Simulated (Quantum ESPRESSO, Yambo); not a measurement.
BeTe (F-43m), treated twice.

The database entry behind the starting cell differs from later determinations by our own check (an axis about 1.5 % short against later determinations), so it need not match the best structure at ambient conditions.

It takes space group F-43m (No. 216, cubic). Conventional cell: a = 5.540 Å, b = 5.540 Å, c = 5.540 Å, α = 90.00°, β = 90.00°, γ = 90.00°. Be has 4 Te at 2.40 Å nearest. Te has 4 Be at 2.40 Å nearest. Farther neighbours and most contacts between anions are not listed.

```xyz
2
Lattice="0.0000 2.7700 2.7700 2.7700 0.0000 2.7700 2.7700 2.7700 0.0000" Properties=species:S:1:pos:R:3 pbc="T T T"
Be    0.0000    0.0000    0.0000
Te    1.3850    1.3850    1.3850
```

The cell and positions come from the Crystallography Open Database and are kept as given unless a step says otherwise. Spin-orbit coupling is left out unless a run names it.

The first (Yambo, G0W0 on PBE, norm-conserving files, 4×4×4 mesh, 218 bands, screening to 231.3 eV, Godby-Needs plasmon pole) moved the gap on the mesh from 1.86 eV to 2.72 eV.

**Question.** What gap does the second give (Yambo, G0W0 on PBE with spin-orbit coupling, norm-conserving files, 4×4×4 mesh, 172 bands, screening to 136.1 eV, Godby-Needs plasmon pole)?

2.26 eV, that is −0.45 eV from the first. Spin-orbit coupling splits the edge states.

In the G0W0 run levels were corrected at 2 k points alone, so a gap called «on the mesh» is the least over those, and an edge elsewhere would be missed.

The 4×4×4 mesh is coarse for this cell, which bears on the long-range parts of exchange and screening.

Wall times in the study that this comes from, which may hold more runs than are used here (BeTe, 2 atoms, cutoff 88 Ry), all on 8 MPI ranks of Arm Neoverse V2, shared host:

| program | run | level | k-mesh | bands | wall time |
| --- | --- | --- | --- | --- | --- |
| Quantum ESPRESSO's pw.x | SCF | PBE | 6×6×6 | – | 3.4 s |
| Quantum ESPRESSO's pw.x | states at fixed density | PBE | 4×4×4 | 218 | 12 s |
| Quantum ESPRESSO's pw.x | SCF | PBE, spin-orbit | 6×6×6 | – | 11 s |
| Quantum ESPRESSO's pw.x | states at fixed density | PBE, spin-orbit | 4×4×4 | 436 | 74 s |

Each time is that of one step. Some steps read the files of earlier runs, which need not all be listed here.

[Paths, hosts, dates, memory and timing lines, banners, echoed tables and standing remarks are left out of the program output.]

[Logs are printed without paths, hosts, clocks, repeated set-up lines and the standing remarks that a program may print on its own settings, such as how far it seeks lower states.]

[Runs of the session that timed out or met a known fault of the program may be left out.]

[Hosts, paths, dates, database ids (printed as entryN), source tags and the programs' standing remarks are cut or masked in the printed files.]

[This study's Quantum ESPRESSO runs used version 7.5.]
